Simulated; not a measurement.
# BP (F-43m): Pt_B, q = 0

Wanted: the geometry of Pt_B at charge 0 in BP (F-43m), and the states that it brings. We take a cell of 54 host atoms with 1 B taken out and 1 Pt put in.

Program: an electronic-structure code. Level of theory: plane-wave PAW DFT, r2SCAN and PBEsol; relaxation and single points of a defect supercell. Results are calculated unless marked as measured.

This is a report of a sequence of runs, with most program output left out.

## (1) The starting structure

The cell holds 54 atoms: 26 B, 27 P and 1 Pt. Its edges and angles: a = 9.623 Å, b = 9.623 Å, c = 9.623 Å, α = 60.0°, β = 60.0°, γ = 60.0°. It derives from BP (space group F-43m). Nearest the centre at fractional (0.667, 0.333, 0.667): Pt47 at 0.00 Å, P22 at 1.96 Å, P40 at 1.96 Å, P24 at 1.96 Å, P28 at 1.96 Å, B41 at 3.21 Å, B35 at 3.21 Å, B29 at 3.21 Å.

The host's dielectric constants go in as inputs: 9.31 for the electrons alone, 9.42 with the ions, computed on the host (DFPT, PBEsol, on the r2SCAN cell), and a cell off the functional's own equilibrium shifts the ionic part.

The cell's shortest repeat is 9.6 Å.

Spin is on, and the cell's moment is fixed at 1 μB.

## (2) Relaxation, r2SCAN

Random displacements of about 0.05 Å break the site symmetry at the start, so that the relaxation can reach a distorted minimum if there is one. Forces are taken on a 2×2×2 shifted mesh. The electron count is odd, so at least one spin is unpaired; this run locks the moment at 1 μB.

The input, q0_M1.relax/input.yaml:

```yaml
crystal:
  lattice:
    - [0.0, 6.80455623, 6.80455623]
    - [6.80455623, 0.0, 6.80455623]
    - [6.80455623, 6.80455623, 0.0]
  atoms:
    - { symbol: B, position: [0.0, 0.0, 0.0] }
    - { symbol: P, position: [0.25, 0.25, 0.25] }
    - { symbol: B, position: [0.0, 0.0, 0.33333333] }
    - { symbol: P, position: [0.25, 0.25, 0.58333333] }
    - { symbol: B, position: [0.0, 0.0, 0.66666667] }
    - { symbol: P, position: [0.25, 0.25, 0.91666667] }
    - { symbol: B, position: [0.0, 0.33333333, 0.0] }
    - { symbol: P, position: [0.25, 0.58333333, 0.25] }
    - { symbol: B, position: [0.0, 0.33333333, 0.33333333] }
    - { symbol: P, position: [0.25, 0.58333333, 0.58333333] }
    - { symbol: B, position: [0.0, 0.33333333, 0.66666667] }
    - { symbol: P, position: [0.25, 0.58333333, 0.91666667] }
    - { symbol: B, position: [0.0, 0.66666667, 0.0] }
    - { symbol: P, position: [0.25, 0.91666667, 0.25] }
    - { symbol: B, position: [0.0, 0.66666667, 0.33333333] }
    - { symbol: P, position: [0.25, 0.91666667, 0.58333333] }
    - { symbol: B, position: [0.0, 0.66666667, 0.66666667] }
    - { symbol: P, position: [0.25, 0.91666667, 0.91666667] }
    - { symbol: B, position: [0.33333333, 0.0, 0.0] }
    - { symbol: P, position: [0.58333333, 0.25, 0.25] }
    - { symbol: B, position: [0.33333333, 0.0, 0.33333333] }
    - { symbol: P, position: [0.58333333, 0.25, 0.58333333] }
    - { symbol: B, position: [0.33333333, 0.0, 0.66666667] }
    - { symbol: P, position: [0.58333333, 0.25, 0.91666667] }
    - { symbol: B, position: [0.33333333, 0.33333333, 0.0] }
    - { symbol: P, position: [0.58333333, 0.58333333, 0.25] }
    - { symbol: B, position: [0.33333333, 0.33333333, 0.33333333] }
    - { symbol: P, position: [0.58333333, 0.58333333, 0.58333333] }
    - { symbol: B, position: [0.33333333, 0.33333333, 0.66666667] }
    - { symbol: P, position: [0.58333333, 0.58333333, 0.91666667] }
    - { symbol: B, position: [0.33333333, 0.66666667, 0.0] }
    - { symbol: P, position: [0.58333333, 0.91666667, 0.25] }
    - { symbol: B, position: [0.33333333, 0.66666667, 0.33333333] }
    - { symbol: P, position: [0.58333333, 0.91666667, 0.58333333] }
    - { symbol: B, position: [0.33333333, 0.66666667, 0.66666667] }
    - { symbol: P, position: [0.58333333, 0.91666667, 0.91666667] }
    - { symbol: B, position: [0.66666667, 0.0, 0.0] }
    - { symbol: P, position: [0.91666667, 0.25, 0.25] }
    - { symbol: B, position: [0.66666667, 0.0, 0.33333333] }
    - { symbol: P, position: [0.91666667, 0.25, 0.58333333] }
    - { symbol: B, position: [0.66666667, 0.0, 0.66666667] }
    - { symbol: P, position: [0.91666667, 0.25, 0.91666667] }
    - { symbol: B, position: [0.66666667, 0.33333333, 0.0] }
    - { symbol: P, position: [0.91666667, 0.58333333, 0.25] }
    - { symbol: B, position: [0.66666667, 0.33333333, 0.33333333] }
    - { symbol: P, position: [0.91666667, 0.58333333, 0.58333333] }
    - { symbol: Pt, position: [0.66666667, 0.33333333, 0.66666667] }
    - { symbol: P, position: [0.91666667, 0.58333333, 0.91666667] }
    - { symbol: B, position: [0.66666667, 0.66666667, 0.0] }
    - { symbol: P, position: [0.91666667, 0.91666667, 0.25] }
    - { symbol: B, position: [0.66666667, 0.66666667, 0.33333333] }
    - { symbol: P, position: [0.91666667, 0.91666667, 0.58333333] }
    - { symbol: B, position: [0.66666667, 0.66666667, 0.66666667] }
    - { symbol: P, position: [0.91666667, 0.91666667, 0.91666667] }
  host:
    repeats: [3, 3, 3]
    atoms:
      - { symbol: B, position: [0.0, 0.0, 0.0] }
      - { symbol: P, position: [0.75, 0.75, 0.75] }
basis:
  ecutwfc: 500
  xc_grid: 2
hamiltonian:
  xc: r2scan
  pseudopotentials: { kind: paw, paw: { folder: soft_1 } }
kpoints:
  mp_grid: { grid: [2, 2, 2], shift: [0.5, 0.5, 0.5] }
magnetization:
  spin_polarized: true
  initial_magnetization: 1
  spin_locking: { lock_magnetization: hard }
scf:
  occupations: { method: fixed }
  max_iter: 80
output:
  forces: true
  charged_corrections:
    epsilon: 9.31
    static_epsilon: 9.42
    defect_position: [0.666667, 0.333333, 0.666667]
relax:
  f_tol: 0.02
  max_steps: 80
  random_displacement: { amplitude: 0.05, seed: 3086 }
checkpoint:
  write: "../q0_M1.relax.run"
  compress: false
  write_wavefunctions: true
  write_every: 100000
```

Command:

```sh
$ dft run input.yaml --threads 4 --pin off --max-ram 7536MiB --backend cpu --events-out ev --progress --plain --runs-dir out
```

It took 7.2 min on 4 threads of Arm Neoverse V2, shared host; peak memory 3.7 GiB.

Step by step:

| step | energy less that of the first step (eV) | largest force component (eV/Å) |
| --- | --- | --- |
| 1 | 0.0000 | 8.1859 |
| 2 | -5.7494 | 2.1490 |
| 3 | -6.8122 | 0.1552 |
| 4 | -6.8240 | 0.0588 |
| 5 | -6.8250 | 0.0239 |
| 6 | -6.8251 | 0.0101 |
| 7 | -6.8252 | 0.0077 |
| 8 | -6.8252 | 0.0068 |

The atoms that moved most (Å, from the sites as typed, ahead of the random displacement, the mean shift of all atoms taken out):

| atom | dx | dy | dz | length |
| --- | --- | --- | --- | --- |
| P22 | -0.151 | -0.155 | -0.155 | 0.267 |
| P40 | -0.144 | 0.157 | 0.155 | 0.264 |
| P28 | 0.139 | -0.117 | 0.119 | 0.218 |
| P24 | 0.137 | 0.118 | -0.116 | 0.215 |
| B11 | -0.002 | 0.030 | 0.029 | 0.042 |
| Pt47 | -0.042 | 0.001 | 0.004 | 0.042 |
| B45 | -0.028 | -0.028 | -0.002 | 0.040 |
| B41 | -0.028 | -0.002 | -0.028 | 0.040 |

The largest force component ends at 0.0068 eV/Å, within the tolerance of 0.02 eV/Å. The energy fell by 6.83 eV, counted from the randomly displaced start.

Neighbours of Pt47 at the end:

| atom | distance (Å) |
| --- | --- |
| P40 | 2.201 |
| P28 | 2.204 |
| P24 | 2.205 |
| P22 | 2.210 |
| B9 | 3.207 |
| B5 | 3.210 |
| B45 | 3.219 |
| B41 | 3.221 |
| B51 | 3.221 |
| B37 | 3.224 |
| B11 | 3.246 |
| B29 | 3.249 |
| B35 | 3.263 |
| B25 | 3.264 |
| B53 | 3.266 |
| B43 | 3.267 |

## (3) Single point on the relaxed structure

This run also reports how far each state near the gap is spread, and the spin density at the nuclei.

The input, q0_M1.point/input.yaml:

```yaml
crystal:
  checkpoint: "../q0_M1.relax.run"
  host: checkpoint
basis:
  ecutwfc: 500
  xc_grid: 2
hamiltonian:
  xc: r2scan
  pseudopotentials: { kind: paw, paw: { folder: soft_1 } }
kpoints:
  mp_grid: { grid: [2, 2, 2], shift: [0.5, 0.5, 0.5] }
magnetization:
  spin_polarized: true
  initial_magnetization: 1
  spin_locking: { lock_magnetization: hard }
scf:
  occupations: { method: fixed }
  max_iter: 80
output:
  forces: true
  eigenvalues: true
  charged_corrections:
    epsilon: 9.31
    static_epsilon: 9.42
    defect_position: [0.666667, 0.333333, 0.666667]
  eigenstates: { localisation: true }
  populations: true
  efg: {}
checkpoint:
  read: "../q0_M1.relax.run"
  write: "../q0_M1.point.run"
  compress: false
  write_wavefunctions: false
  write_every: 100000
```

It took 47 s on 4 threads; peak memory 3.1 GiB.

States next to the filling edge at the first k-point, on the run's own zero (eigenstates.tsv). The participation number counts the atoms that a state is spread over, of 54; bands count from 0.

| spin | band | energy (eV) | occupation | participation | largest share on | share |
| --- | --- | --- | --- | --- | --- | --- |
| down | 109 | 8.408 | 1.00 | 46.4 | P22 | 0.04 |
| down | 110 | 8.415 | 1.00 | 46.1 | B29 | 0.04 |
| down | 111 | 8.468 | 1.00 | 46.0 | P48 | 0.03 |
| down | 112 | 9.151 | 1.00 | 44.8 | B39 | 0.03 |
| down | 113 | 9.151 | 1.00 | 44.8 | B31 | 0.03 |
| down | 114 | 10.667 | 1.00 | 9.3 | Pt47 | 0.23 |
| down | 115 | 11.237 | 0.00 | 11.2 | Pt47 | 0.20 |
| down | 116 | 11.243 | 0.00 | 11.1 | Pt47 | 0.21 |
| down | 117 | 11.625 | 0.00 | 51.5 | P14 | 0.03 |
| down | 118 | 11.633 | 0.00 | 51.3 | P32 | 0.03 |
| down | 119 | 11.637 | 0.00 | 51.2 | Pt47 | 0.03 |
| up | 110 | 8.392 | 1.00 | 46.9 | P22 | 0.03 |
| up | 111 | 8.437 | 1.00 | 44.7 | P48 | 0.04 |
| up | 112 | 9.127 | 1.00 | 44.4 | B39 | 0.03 |
| up | 113 | 9.138 | 1.00 | 44.7 | B31 | 0.03 |
| up | 114 | 10.268 | 1.00 | 9.2 | Pt47 | 0.23 |
| up | 115 | 11.046 | 1.00 | 10.7 | Pt47 | 0.21 |
| up | 116 | 11.187 | 0.00 | 10.7 | Pt47 | 0.21 |
| up | 117 | 11.603 | 0.00 | 51.7 | P14 | 0.03 |
| up | 118 | 11.614 | 0.00 | 52.0 | P18 | 0.03 |
| up | 119 | 11.618 | 0.00 | 51.7 | P32 | 0.03 |
| up | 120 | 11.864 | 0.00 | 46.1 | P46 | 0.03 |

Löwdin populations of the atoms near the centre, and their excess over far atoms of the same element, which can also hold differences between inequivalent host sites (the log counts sites from 0):

| atom | distance from the centre (Å) | electrons | excess |
| --- | --- | --- | --- |
| Pt47 | 0.05 | 17.589 | - |
| P24 | 2.17 | 4.427 | 0.140 |
| P28 | 2.18 | 4.430 | 0.143 |
| P40 | 2.22 | 4.482 | 0.194 |
| P22 | 2.24 | 4.525 | 0.238 |
| B37 | 3.21 | 3.655 | 0.020 |
| B43 | 3.23 | 3.663 | 0.028 |
| B25 | 3.23 | 3.659 | 0.024 |

The largest moments in the atoms' spheres: Pt47 0.12, P22 0.08, P40 0.04, P4 0.02, B11 0.02, B53 0.02 μB.

Contact couplings A = (2/3) μ0 ge μB gN μN ρs / (2S h), for each element's most abundant magnetic isotope:

| atom | isotope | distance from the centre (Å) | contact spin density (e/Å³) | A (MHz) |
| --- | --- | --- | --- | --- |
| Pt47 | 195Pt | 0.05 | -1.80 | -260.3 |
| P22 | 31P | 2.24 | 0.633 | 169.8 |
| P4 | 31P | 4.94 | 0.343 | 92.1 |
| P34 | 31P | 4.94 | 0.284 | 76.1 |
| P20 | 31P | 4.93 | 0.279 | 74.9 |
| P40 | 31P | 2.22 | 0.266 | 71.3 |
| P52 | 31P | 3.76 | 0.0450 | 12.1 |
| P38 | 31P | 3.77 | 0.0446 | 12.0 |
| P28 | 31P | 2.18 | 0.0414 | 11.1 |
| B43 | 11B | 3.23 | 0.0520 | 11.0 |

## (4) Single point on the relaxed structure, PBEsol

PBEsol on the same structure is run to see how far the result rests on the functional, though not on the errors that semilocal functionals share.

The input, q0_M1.pbesol/input.yaml:

```yaml
crystal:
  checkpoint: "../q0_M1.relax.run"
  host: checkpoint
basis:
  ecutwfc: 420
  xc_grid: 2
hamiltonian:
  xc: pbesol
  pseudopotentials: { kind: paw, paw: { folder: soft_1 }, xc_functional: pbe }
kpoints:
  mp_grid: { grid: [2, 2, 2], shift: [0.5, 0.5, 0.5] }
magnetization:
  spin_polarized: true
  initial_magnetization: 1
  spin_locking: { lock_magnetization: hard }
scf:
  occupations: { method: fermi_dirac, width: 0.01 }
  max_iter: 80
output:
  forces: true
  eigenvalues: true
  charged_corrections:
    epsilon: 9.31
    static_epsilon: 9.42
    defect_position: [0.666667, 0.333333, 0.666667]
checkpoint:
  write: "../q0_M1.pbesol.run"
  compress: false
  write_wavefunctions: false
  write_every: 100000
```

It took 68 s on 4 threads; peak memory 2.5 GiB; 4.4 min of CPU time.

Under PBEsol at a 2×2×2 shifted mesh the largest force component on this structure is 0.16 eV/Å, so it isn't at rest in these settings.

The largest moments in the atoms' spheres: Pt47 0.12, P22 0.07, P40 0.03, P28 0.02, P24 0.02, B11 0.02 μB.

## (5) One more run at this charge

The first relaxation is repeated from another random start, with a change in its input.

The input, q0_M1.try0/input.yaml:

```yaml
crystal:
  lattice:
    - [0.0, 6.80455623, 6.80455623]
    - [6.80455623, 0.0, 6.80455623]
    - [6.80455623, 6.80455623, 0.0]
  atoms:
    - { symbol: B, position: [0.0, 0.0, 0.0] }
    - { symbol: P, position: [0.25, 0.25, 0.25] }
[... 19 atom lines left out ...]
    - { symbol: P, position: [0.58333333, 0.25, 0.58333333] }
[... 1 atom line left out ...]
    - { symbol: P, position: [0.58333333, 0.25, 0.91666667] }
[... 3 atom lines left out ...]
    - { symbol: P, position: [0.58333333, 0.58333333, 0.58333333] }
    - { symbol: B, position: [0.33333333, 0.33333333, 0.66666667] }
[... 5 atom lines left out ...]
    - { symbol: B, position: [0.33333333, 0.66666667, 0.66666667] }
[... 1 atom line left out ...]
    - { symbol: B, position: [0.66666667, 0.0, 0.0] }
[... 2 atom lines left out ...]
    - { symbol: P, position: [0.91666667, 0.25, 0.58333333] }
    - { symbol: B, position: [0.66666667, 0.0, 0.66666667] }
[... 3 atom lines left out ...]
    - { symbol: B, position: [0.66666667, 0.33333333, 0.33333333] }
[... 1 atom line left out ...]
    - { symbol: Pt, position: [0.66666667, 0.33333333, 0.66666667] }
[... 3 atom lines left out ...]
    - { symbol: B, position: [0.66666667, 0.66666667, 0.33333333] }
[... 1 atom line left out ...]
    - { symbol: B, position: [0.66666667, 0.66666667, 0.66666667] }
    - { symbol: P, position: [0.91666667, 0.91666667, 0.91666667] }
  host:
    repeats: [3, 3, 3]
    atoms:
      - { symbol: B, position: [0.0, 0.0, 0.0] }
      - { symbol: P, position: [0.75, 0.75, 0.75] }
basis:
  ecutwfc: 500
  xc_grid: 2
hamiltonian:
  xc: r2scan
  pseudopotentials: { kind: paw, paw: { folder: soft_1 } }
kpoints:
  mp_grid: { grid: [2, 2, 2], shift: [0.5, 0.5, 0.5] }
magnetization:
  spin_polarized: true
  initial_magnetization: 1
  spin_locking: { lock_magnetization: hard }
scf:
  occupations: { method: fixed }
  max_iter: 80
output:
  forces: true
  charged_corrections:
    epsilon: 9.31
    static_epsilon: 9.42
    defect_position: [0.666667, 0.333333, 0.666667]
relax:
  f_tol: 0.02
  max_steps: 40
  random_displacement: { amplitude: 0.2, seed: 3185 }
```

Elapsed: 8.7 min, on 4 threads; peak memory 3.1 GiB; 34 min of CPU time.

The change under test: another random start. Keys that steer the run, such as step limits, occupations and the start, can differ too, as the input shows.

Relaxation path:

| step | energy less that of the first step (eV) | largest force component (eV/Å) |
| --- | --- | --- |
| 1 | 0.0000 | 9.8358 |
| 2 | -17.0480 | 5.3423 |
| 3 | -25.3420 | 0.2656 |
| 4 | -25.3497 | 0.1831 |
| 5 | -25.3674 | 0.0905 |
| 6 | -25.3687 | 0.0392 |
| 7 | -25.3693 | 0.0155 |
| 8 | -25.3695 | 0.0158 |
| 9 | -25.3696 | 0.0180 |

The atoms that moved most (Å, from the sites as typed, ahead of the random displacement, the mean shift of all atoms taken out):

| atom | dx | dy | dz | length |
| --- | --- | --- | --- | --- |
| P28 | 0.160 | -0.145 | 0.156 | 0.266 |
| P22 | -0.154 | -0.150 | -0.157 | 0.266 |
| P40 | -0.118 | 0.142 | 0.120 | 0.220 |
| P24 | 0.115 | 0.134 | -0.115 | 0.211 |
| Pt47 | 0.000 | -0.044 | 0.009 | 0.045 |
| B53 | 0.031 | -0.002 | 0.031 | 0.044 |
| B29 | -0.003 | -0.028 | -0.028 | 0.040 |
| B45 | -0.028 | -0.028 | -0.002 | 0.039 |

With the change (another random start) the relaxation ends 0.000 eV above the first, level with it.

From the caveats of place-levels on the r2SCAN run of this state at a 2×2×2 shifted mesh, each cut to its opening words:

- charge 0 (1 μB): filled levels lie above empty ones at the fixed electron count
- charge 0 (1 μB): flagged: stability check not made

The relaxation ends 470 meV an atom lower than the displaced start, with a largest force component of 0.018 eV/Å.

## (6) Results

| Quantity | Value |
| --- | --- |
| charge | 0 |
| total moment | 1.00 μB, locked in the input |
| energy gained in the first finished relaxation of this state as set up | 6.83 eV, from the randomly displaced start |
| largest displacement from the ideal sites (r2SCAN) | 0.27 Å |
| neighbours of Pt47 (r2SCAN) | P 2.20, P 2.20, P 2.20, P 2.21, B 3.21, B 3.21, B 3.22, B 3.22, B 3.22, B 3.22, B 3.25, B 3.25, B 3.26, B 3.26 Å |
| move of Pt47 off its site | 0.04 Å |
| states at the filling edge | highest filled above lowest empty |

What this shows: At charge 0 the cell relaxes by 6.83 eV from its start (a figure that depends in part on that start) in its first finished relaxation; after the last one (r2SCAN) atoms stand up to 0.27 Å from the ideal sites. place-levels (r2SCAN) holds charge 0 at 1 μB, and puts (+1/0) at 0.74 eV and (0/−1) at 1.39 eV above the valence top, with a gap of 1.41 eV. The energy fell by 6.825 eV from the randomly displaced start; against the sites as typed, P22 ends farthest off, by 0.27 Å, once the mean shift is taken out. Under r2SCAN at a 2×2×2 shifted mesh, the highest filled level lies above the lowest empty one, over k-points or spin channels, which fixed occupations don't describe. With the change (another random start) the relaxation ends 0.000 eV above the first, level with it. Keep in mind: r2SCAN makes the gap too small and tends to spread out bound carriers; spin–orbit coupling, which can matter with heavy atoms, is left out.

[Logs are printed without paths, hosts, clocks, repeated set-up lines and the standing remarks that a program may print on its own settings, such as how far it seeks lower states.]

[Hosts, paths, dates, database ids (printed as entryN), source tags and the programs' standing remarks are cut or masked in the printed files.]

[A defect's name tells the site on which it was built; relaxed atoms can leave that site.]

[For some hosts the program warned that the k-mesh of the response run may be too coarse for force constants and the static dielectric constant; such warnings are not shown here.]
